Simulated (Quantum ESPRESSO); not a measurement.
# PbSe (Clausthalite) under uniaxial strain along [110], part 2 of 3

How do the gap, the valleys and the masses of PbSe (Clausthalite) change under stress along [110]? The cell was relaxed beforehand at this level; its volume lies 4.6 % over that of the starting entry.

Quantum ESPRESSO 7.5; DFT PBE, scalar-relativistic, plane waves, GBRV ultrasoft pseudopotentials.

So far, gap (eV): step 4 (band edges, strain +0 %) 0.433; step 6 (strain -0.005) 0.394; step 8 (strain 0.005) 0.407.

## (9) Cell, strain -1 %

The cell differs from the one that the last finished run ended in (c 4.415 → 4.349 Å, α 59.9 → 60.3°, β 59.9 → 60.3°, γ 59.8 → 60.4°; other edges change by under 0.2 %).

Input file scf.in:

```
 &control
    calculation='scf',
    prefix='x',
    outdir='./tmp',
    pseudo_dir='./pseudo',
    tprnfor=.true.,
    tstress=.true.,
 /
 &system
    ibrav=0,
    nat=2,
    ntyp=2,
    ecutwfc=40.0,
    ecutrho=240.0,
    occupations='smearing',
    smearing='gaussian',
    degauss=0.001,
 /
 &electrons
    conv_thr=1.0d-10,
    mixing_beta=0.7,
    electron_maxstep=100,
 /
ATOMIC_SPECIES
 Pb    207.2000  Pb.upf
 Se     78.9710  Se.upf
CELL_PARAMETERS angstrom
    -0.024220026    3.099568320    3.107523909
     3.099568320   -0.024220026    3.107523909
     3.075348295    3.075348295    0.000000000
ATOMIC_POSITIONS crystal
 Pb     0.000000000   0.000000000   0.000000000
 Se     0.500000000   0.500000000   0.500000000
K_POINTS automatic
 8 8 8 0 0 0
```

Command:

```sh
> OMP_NUM_THREADS=1 mpirun -n 4 pw.x -nk 4 -in scf.in > scf.out
```

The log of the run:

```text
[banner, memory and clock lines left out]
Program PWSCF v.7.5

     Message from routine setup:
     using ibrav=0 with symmetry is DISCOURAGED, use correct ibrav instead

     G-vector sticks info

     bravais-lattice index     =            0
     lattice parameter (alat)  =       8.2943  a.u.
     unit-cell volume          =     402.9183 (a.u.)^3
     number of atoms/cell      =            2
     number of atomic types    =            2
[...]
Total force =     0.000000     Total SCF correction =     0.000000

     Computing stress (Cartesian axis) and pressure

     negative rho (up, down):  1.521E-02 0.000E+00
          total   stress  (Ry/bohr**3)                   (kbar)     P=        1.88
[...]
0.00001845   0.00001898   0.00000000            2.71        2.79        0.00
   0.00000000   0.00000000   0.00000029            0.00        0.00        0.04

     XML data file, charge density, pseudopotentials, collected wavefunctions
[key lines of the parts left out:]
!    total energy              =    -207.84259471 Ry
the Fermi energy is     7.6893 ev
convergence has been achieved in  10 iterations
```

The job ended after 13 s (4 MPI ranks of Arm Neoverse V2, shared host; peak memory 0.17 GiB; 51 s of CPU time).

With a free strain of +0.56 % and +0.04 %, built into this cell, the stress on the free axes is gone.

## (10) Band edges, strain -1 %

Input file bands.in:

```
 &control
  verbosity = 'high'
    calculation='bands',
    prefix='x',
    outdir='./tmp',
    pseudo_dir='./pseudo',
 /
 &system
  nbnd = 18
    ibrav=0,
    nat=2,
    ntyp=2,
    ecutwfc=40.0,
    ecutrho=240.0,
    occupations='smearing',
    smearing='gaussian',
    degauss=0.001,
 /
 &electrons
  diago_full_acc = .true.
  diago_thr_init = 1.0d-9
    conv_thr=1.0d-10,
    mixing_beta=0.7,
    electron_maxstep=100,
 /
ATOMIC_SPECIES
 Pb    207.2000  Pb.upf
 Se     78.9710  Se.upf
CELL_PARAMETERS angstrom
    -0.024220026    3.099568320    3.107523909
     3.099568320   -0.024220026    3.107523909
     3.075348295    3.075348295    0.000000000
ATOMIC_POSITIONS crystal
 Pb     0.000000000   0.000000000   0.000000000
 Se     0.500000000   0.500000000   0.500000000
K_POINTS crystal
 212
   0.000000000  0.500000000  0.000000000 1
  -0.000154189  0.519732465  0.019578275 1
   0.019732465  0.499845811  0.019578275 1
   0.019783112  0.519783112  0.000000000 1
   0.013843931  0.513843931  0.027687862 1
  -0.014061988  0.514061988  0.000000000 1
   0.013879744  0.527941732  0.013843931 1
  -0.014097801  0.499964187  0.013843931 1
      [... 204 more points cut here ...]
```

Command:

```sh
> OMP_NUM_THREADS=1 mpirun -n 4 pw.x -nk 4 -in bands.in > bands.out
```

The log of the run:

```text
[banner, memory and clock lines left out]
Program PWSCF v.7.5

     Atomic positions and unit cell read from directory:
     ./tmp/x.save/

     Message from routine setup:
     using ibrav=0 with symmetry is DISCOURAGED, use correct ibrav instead

     G-vector sticks info

     bravais-lattice index     =            0
     lattice parameter (alat)  =       8.2943  a.u.
     unit-cell volume          =     402.9183 (a.u.)^3
     number of atoms/cell      =            2
     number of atomic types    =            2
     number of electrons       =        20.00
[...]
-9.2189  -9.2152  -9.1982  -9.1744  -9.1722  -4.7171  -1.0224   6.2432
[...]
17.7477  17.8582

          k = 0.3513-0.3233 0.3531 (  1711 PWs)   bands (ev):

[...]
17.7477  17.8582

          k = 0.3513-0.3513 0.3810 (  1711 PWs)   bands (ev):

[...]
17.7770  17.8133

     [... levels at further points cut ...]
          k = 0.3891 0.3245-0.3854 (  1724 PWs)   bands (ev):

    -9.2178  -9.2143  -9.1999  -9.1738  -9.1728  -4.6945  -0.9628   6.0780
     6.1915   7.3323   8.1102   9.4193   9.5282  15.9054  15.9713  17.4701
    17.7377  18.0263

     XML data file, pseudopotentials, collected wavefunctions
```

The job ended after 33 s (4 MPI ranks; peak memory 0.17 GiB; 2.2 min of CPU time).

Principal masses from central differences at 0.008 and 0.03 1/Å; none where several bands meet, where no mass tensor could be fitted or where the gap at the point is too small for a parabola; 0.04 and 0.08 1/Å away from Γ, extrapolated to zero step, since the plane-wave count jumps with k. Band extrema:

```
      band  point  k1   k2   k3  valleys in the zone  degeneracy  E - E_VBM (eV)  direct gap there (eV)  m1 (m_e)  m2 (m_e)  m3 (m_e)  DOS mass of one valley (m_e)  conductivity mass (m_e)  non-parabolicity (1/eV)
conduction      L   0  0.5    0                    2           1          0.4224                 0.4224     0.118      0.13     0.151                         0.132                    0.131                      1.1
conduction      L   0    0  0.5                    2           1          0.3532                 0.4163      0.12     0.127     0.157                         0.134                    0.133                      1.1
   valence      L   0  0.5    0                    2           1               0                 0.4224     0.112     0.116      0.18                         0.133                     0.13                      1.3
   valence      L   0    0  0.5                    2           1         -0.0631                 0.4163     0.113     0.114     0.193                         0.136                    0.132                      1.3
```

The gap is 0.353 eV, -80 meV against the first member of the series.

## (11) Cell, strain +1 %

The cell differs from the one that the last finished run ended in (c 4.349 → 4.437 Å, α 60.3 → 59.7°, β 60.3 → 59.7°, γ 60.4 → 59.6°; other edges change by under 0.2 %).

Changes to scf.in since step 9:

```diff
@@ -27,5 +27,5 @@
 CELL_PARAMETERS angstrom
-    -0.024220026    3.099568320    3.107523909
-     3.099568320   -0.024220026    3.107523909
-     3.075348295    3.075348295    0.000000000
+     0.024124056    3.113352488    3.104871042
+     3.113352488    0.024124056    3.104871042
+     3.137476543    3.137476543    0.000000000
 ATOMIC_POSITIONS crystal
```

Command:

```sh
> OMP_NUM_THREADS=1 mpirun -n 4 pw.x -nk 4 -in scf.in > scf.out
```

The log of the run:

```text
[banner, memory and clock lines left out]
Program PWSCF v.7.5

     Message from routine setup:
     using ibrav=0 with symmetry is DISCOURAGED, use correct ibrav instead

     G-vector sticks info

     bravais-lattice index     =            0
     lattice parameter (alat)  =       8.3092  a.u.
     unit-cell volume          =     406.1633 (a.u.)^3
     number of atoms/cell      =            2
     number of atomic types    =            2
[...]
Total force =     0.000000     Total SCF correction =     0.000000

     Computing stress (Cartesian axis) and pressure

     negative rho (up, down):  1.524E-02 0.000E+00
          total   stress  (Ry/bohr**3)                   (kbar)     P=       -1.88
[...]
-0.00001827  -0.00001899   0.00000000           -2.69       -2.79        0.00
   0.00000000   0.00000000  -0.00000040            0.00        0.00       -0.06

     XML data file, charge density, pseudopotentials, collected wavefunctions
[key lines of the parts left out:]
!    total energy              =    -207.84260055 Ry
the Fermi energy is     7.5794 ev
convergence has been achieved in  10 iterations
```

The job ended after 13 s (4 MPI ranks; peak memory 0.17 GiB; 51 s of CPU time).

With a free strain of -0.55 % and -0.05 %, built into this cell, the stress on the free axes is gone.

## (12) Band edges, strain +1 %

Input file bands.in:

```
 &control
  verbosity = 'high'
    calculation='bands',
    prefix='x',
    outdir='./tmp',
    pseudo_dir='./pseudo',
 /
 &system
  nbnd = 18
    ibrav=0,
    nat=2,
    ntyp=2,
    ecutwfc=40.0,
    ecutrho=240.0,
    occupations='smearing',
    smearing='gaussian',
    degauss=0.001,
 /
 &electrons
  diago_full_acc = .true.
  diago_thr_init = 1.0d-9
    conv_thr=1.0d-10,
    mixing_beta=0.7,
    electron_maxstep=100,
 /
ATOMIC_SPECIES
 Pb    207.2000  Pb.upf
 Se     78.9710  Se.upf
CELL_PARAMETERS angstrom
     0.024124056    3.113352488    3.104871042
     3.113352488    0.024124056    3.104871042
     3.137476543    3.137476543    0.000000000
ATOMIC_POSITIONS crystal
 Pb     0.000000000   0.000000000   0.000000000
 Se     0.500000000   0.500000000   0.500000000
K_POINTS crystal
 212
   0.000000000  0.500000000  0.000000000 1
   0.000153579  0.519820218  0.019973796 1
   0.019820218  0.500153579  0.019973796 1
   0.019766223  0.519766223  0.000000000 1
   0.014123607  0.514123607  0.028247213 1
  -0.013906414  0.513906414  0.000000000 1
   0.014085427  0.527991841  0.014123607 1
  -0.013868234  0.500038180  0.014123607 1
      [... 204 more points cut here ...]
```

Command:

```sh
> OMP_NUM_THREADS=1 mpirun -n 4 pw.x -nk 4 -in bands.in > bands.out
```

The log of the run:

```text
[banner, memory and clock lines left out]
Program PWSCF v.7.5

     Atomic positions and unit cell read from directory:
     ./tmp/x.save/

     Message from routine setup:
     using ibrav=0 with symmetry is DISCOURAGED, use correct ibrav instead

     G-vector sticks info

     bravais-lattice index     =            0
     lattice parameter (alat)  =       8.3092  a.u.
     unit-cell volume          =     406.1633 (a.u.)^3
     number of atoms/cell      =            2
     number of atomic types    =            2
     number of electrons       =        20.00
[...]
-9.3245  -9.3207  -9.3080  -9.2828  -9.2805  -4.7738  -1.0542   6.0996
[...]
17.6151  17.8137

          k = 0.3558-0.3278 0.3540 (  1742 PWs)   bands (ev):

[...]
17.6151  17.8137

          k = 0.3558-0.3558 0.3820 (  1738 PWs)   bands (ev):

[...]
17.5445  17.8553

     [... levels at further points cut ...]
          k = 0.3827 0.3180-0.3864 (  1725 PWs)   bands (ev):

    -9.3251  -9.3231  -9.3057  -9.2833  -9.2813  -4.7832  -1.0860   6.0455
     6.1303   7.2744   8.0771   9.3764   9.5056  15.7871  15.8542  17.3278
    17.5482  17.7528

     XML data file, pseudopotentials, collected wavefunctions
```

Elapsed: 33 s, on 4 MPI ranks; peak memory 0.17 GiB.

Principal masses from central differences at 0.008 and 0.03 1/Å; none where several bands meet, where no mass tensor could be fitted or where the gap at the point is too small for a parabola; 0.04 and 0.08 1/Å away from Γ, extrapolated to zero step, since the plane-wave count jumps with k. Band extrema:

```
      band  point  k1   k2   k3  valleys in the zone  degeneracy  E - E_VBM (eV)  direct gap there (eV)  m1 (m_e)  m2 (m_e)  m3 (m_e)  DOS mass of one valley (m_e)  conductivity mass (m_e)  non-parabolicity (1/eV)
conduction      L   0  0.5    0                    2           1          0.3784                 0.4377     0.119     0.129     0.164                         0.136                    0.135                        1
conduction      L   0    0  0.5                    2           1          0.4479                 0.4479      0.12     0.129     0.157                         0.134                    0.133                        1
   valence      L   0  0.5    0                    2           1         -0.0592                 0.4377     0.114     0.119     0.204                          0.14                    0.136                      1.3
   valence      L   0    0  0.5                    2           1               0                 0.4479     0.116     0.118      0.19                         0.137                    0.134                      1.3
```

The gap is 0.378 eV, -55 meV against the first member of the series.

## (13) Cell, strain -1.5 %

The cell differs from the one that the last finished run ended in (a 4.397 → 4.388 Å, b 4.397 → 4.388 Å, c 4.437 → 4.327 Å, α 59.7 → 60.5°, β 59.7 → 60.5°, γ 59.6 → 60.7°).

Changes to scf.in since step 11:

```diff
@@ -27,5 +27,5 @@
 CELL_PARAMETERS angstrom
-     0.024124056    3.113352488    3.104871042
-     3.113352488    0.024124056    3.104871042
-     3.137476543    3.137476543    0.000000000
+    -0.036799152    3.096615385    3.108246760
+     3.096615385   -0.036799152    3.108246760
+     3.059816233    3.059816233    0.000000000
 ATOMIC_POSITIONS crystal
```

Command:

```sh
> OMP_NUM_THREADS=1 mpirun -n 4 pw.x -nk 4 -in scf.in > scf.out
```

The log of the run:

```text
[banner, memory and clock lines left out]
Program PWSCF v.7.5

     Message from routine setup:
     using ibrav=0 with symmetry is DISCOURAGED, use correct ibrav instead

     G-vector sticks info

     bravais-lattice index     =            0
     lattice parameter (alat)  =       8.2915  a.u.
     unit-cell volume          =     402.2122 (a.u.)^3
     number of atoms/cell      =            2
     number of atomic types    =            2
[...]
Total force =     0.000000     Total SCF correction =     0.000000

     Computing stress (Cartesian axis) and pressure

     negative rho (up, down):  1.521E-02 0.000E+00
          total   stress  (Ry/bohr**3)                   (kbar)     P=        2.69
[...]
0.00002807   0.00002754  -0.00000000            4.13        4.05       -0.00
  -0.00000000  -0.00000000  -0.00000027           -0.00       -0.00       -0.04

     XML data file, charge density, pseudopotentials, collected wavefunctions
[key lines of the parts left out:]
!    total energy              =    -207.84249830 Ry
the Fermi energy is     7.7130 ev
convergence has been achieved in  10 iterations
```

Elapsed: 13 s, on 4 MPI ranks; peak memory 0.17 GiB; 51 s of CPU time.

With a free strain of +0.87 % and +0.06 %, built into this cell, the stress on the free axes is gone.

## (14) Band edges, strain -1.5 %

Input file bands.in:

```
 &control
  verbosity = 'high'
    calculation='bands',
    prefix='x',
    outdir='./tmp',
    pseudo_dir='./pseudo',
 /
 &system
  nbnd = 18
    ibrav=0,
    nat=2,
    ntyp=2,
    ecutwfc=40.0,
    ecutrho=240.0,
    occupations='smearing',
    smearing='gaussian',
    degauss=0.001,
 /
 &electrons
  diago_full_acc = .true.
  diago_thr_init = 1.0d-9
    conv_thr=1.0d-10,
    mixing_beta=0.7,
    electron_maxstep=100,
 /
ATOMIC_SPECIES
 Pb    207.2000  Pb.upf
 Se     78.9710  Se.upf
CELL_PARAMETERS angstrom
    -0.036799152    3.096615385    3.108246760
     3.096615385   -0.036799152    3.108246760
     3.059816233    3.059816233    0.000000000
ATOMIC_POSITIONS crystal
 Pb     0.000000000   0.000000000   0.000000000
 Se     0.500000000   0.500000000   0.500000000
K_POINTS crystal
 212
   0.000000000  0.500000000  0.000000000 1
  -0.000234271  0.519713666  0.019479395 1
   0.019713666  0.499765729  0.019479395 1
   0.019787713  0.519787713  0.000000000 1
   0.013774012  0.513774012  0.027548025 1
  -0.014105321  0.514105321  0.000000000 1
   0.013826372  0.527931693  0.013774012 1
  -0.014157681  0.499947640  0.013774012 1
      [... 204 more points cut here ...]
```

Command:

```sh
> OMP_NUM_THREADS=1 mpirun -n 4 pw.x -nk 4 -in bands.in > bands.out
```

The log of the run:

```text
[banner, memory and clock lines left out]
Program PWSCF v.7.5

     Atomic positions and unit cell read from directory:
     ./tmp/x.save/

     Message from routine setup:
     using ibrav=0 with symmetry is DISCOURAGED, use correct ibrav instead

     G-vector sticks info

     bravais-lattice index     =            0
     lattice parameter (alat)  =       8.2915  a.u.
     unit-cell volume          =     402.2122 (a.u.)^3
     number of atoms/cell      =            2
     number of atomic types    =            2
     number of electrons       =        20.00
[...]
-9.1976  -9.1917  -9.1744  -9.1517  -9.1485  -4.7048  -1.0177   6.2667
[...]
17.8062  17.9127

          k = 0.3501-0.3221 0.3529 (  1709 PWs)   bands (ev):

[...]
17.8062  17.9127

          k = 0.3501-0.3501 0.3808 (  1709 PWs)   bands (ev):

[...]
17.8357  17.8616

     [... levels at further points cut ...]
          k = 0.3907 0.3262-0.3852 (  1726 PWs)   bands (ev):

    -9.1952  -9.1909  -9.1771  -9.1504  -9.1492  -4.6735  -0.9334   6.0820
     6.2055   7.3418   8.1124   9.4260   9.5315  15.9300  15.9950  17.4749
    17.7303  18.1768

     XML data file, pseudopotentials, collected wavefunctions
```

Elapsed: 34 s, on 4 MPI ranks; peak memory 0.17 GiB; 2.2 min of CPU time.

Principal masses from central differences at 0.008 and 0.03 1/Å; none where several bands meet, where no mass tensor could be fitted or where the gap at the point is too small for a parabola; 0.04 and 0.08 1/Å away from Γ, extrapolated to zero step, since the plane-wave count jumps with k. Band extrema:

```
      band  point  k1   k2   k3  valleys in the zone  degeneracy  E - E_VBM (eV)  direct gap there (eV)  m1 (m_e)  m2 (m_e)  m3 (m_e)  DOS mass of one valley (m_e)  conductivity mass (m_e)  non-parabolicity (1/eV)
conduction      L   0  0.5    0                    2           1          0.4156                 0.4156     0.114     0.133     0.149                         0.131                     0.13                      1.1
conduction      L   0    0  0.5                    2           1          0.3108                 0.4077     0.117     0.127      0.16                         0.134                    0.132                      1.1
   valence      L   0  0.5    0                    2           1               0                 0.4156     0.111     0.116     0.174                         0.131                    0.128                      1.3
   valence      L   0    0  0.5                    2           1         -0.0968                 0.4077     0.112     0.113     0.194                         0.135                    0.131                      1.3
```

The gap is 0.311 eV, -122 meV against the first member of the series.

## (15) Cell, strain +1.5 %

The cell differs from the one that the last finished run ended in (a 4.388 → 4.399 Å, b 4.388 → 4.399 Å, c 4.327 → 4.459 Å, α 60.5 → 59.5°, β 60.5 → 59.5°, γ 60.7 → 59.4°).

Changes to scf.in since step 13:

```diff
@@ -27,5 +27,5 @@
 CELL_PARAMETERS angstrom
-    -0.036799152    3.096615385    3.108246760
-     3.096615385   -0.036799152    3.108246760
-     3.059816233    3.059816233    0.000000000
+     0.036169459    3.116839146    3.103999507
+     3.116839146    0.036169459    3.103999507
+     3.153008605    3.153008605    0.000000000
 ATOMIC_POSITIONS crystal
```

Command:

```sh
> OMP_NUM_THREADS=1 mpirun -n 4 pw.x -nk 4 -in scf.in > scf.out
```

The log of the run:

```text
[banner, memory and clock lines left out]
Program PWSCF v.7.5

     Message from routine setup:
     using ibrav=0 with symmetry is DISCOURAGED, use correct ibrav instead

     G-vector sticks info

     bravais-lattice index     =            0
     lattice parameter (alat)  =       8.3128  a.u.
     unit-cell volume          =     406.9289 (a.u.)^3
     number of atoms/cell      =            2
     number of atomic types    =            2
[...]
Total force =     0.000000     Total SCF correction =     0.000000

     Computing stress (Cartesian axis) and pressure

     negative rho (up, down):  1.524E-02 0.000E+00
          total   stress  (Ry/bohr**3)                   (kbar)     P=       -2.77
[...]
-0.00002736  -0.00002801   0.00000000           -4.03       -4.12        0.00
   0.00000000  -0.00000000  -0.00000036            0.00       -0.00       -0.05

     XML data file, charge density, pseudopotentials, collected wavefunctions
[key lines of the parts left out:]
!    total energy              =    -207.84250967 Ry
the Fermi energy is     7.5532 ev
convergence has been achieved in  10 iterations
```

Wall time 13 s (4 MPI ranks); peak memory 0.17 GiB; 51 s of CPU time.

With a free strain of -0.83 % and -0.08 %, built into this cell, the stress on the free axes is gone.

[end of part 2 of 3]

[Launcher and loader lines and one remark on files are left out of these logs.]

[Logs are printed without paths, hosts, clocks, repeated set-up lines and the standing remarks that a program may print on its own settings, such as how far it seeks lower states.]

[Hosts, paths, dates, database ids (printed as entryN), source tags and the programs' standing remarks are cut or masked in the printed files.]
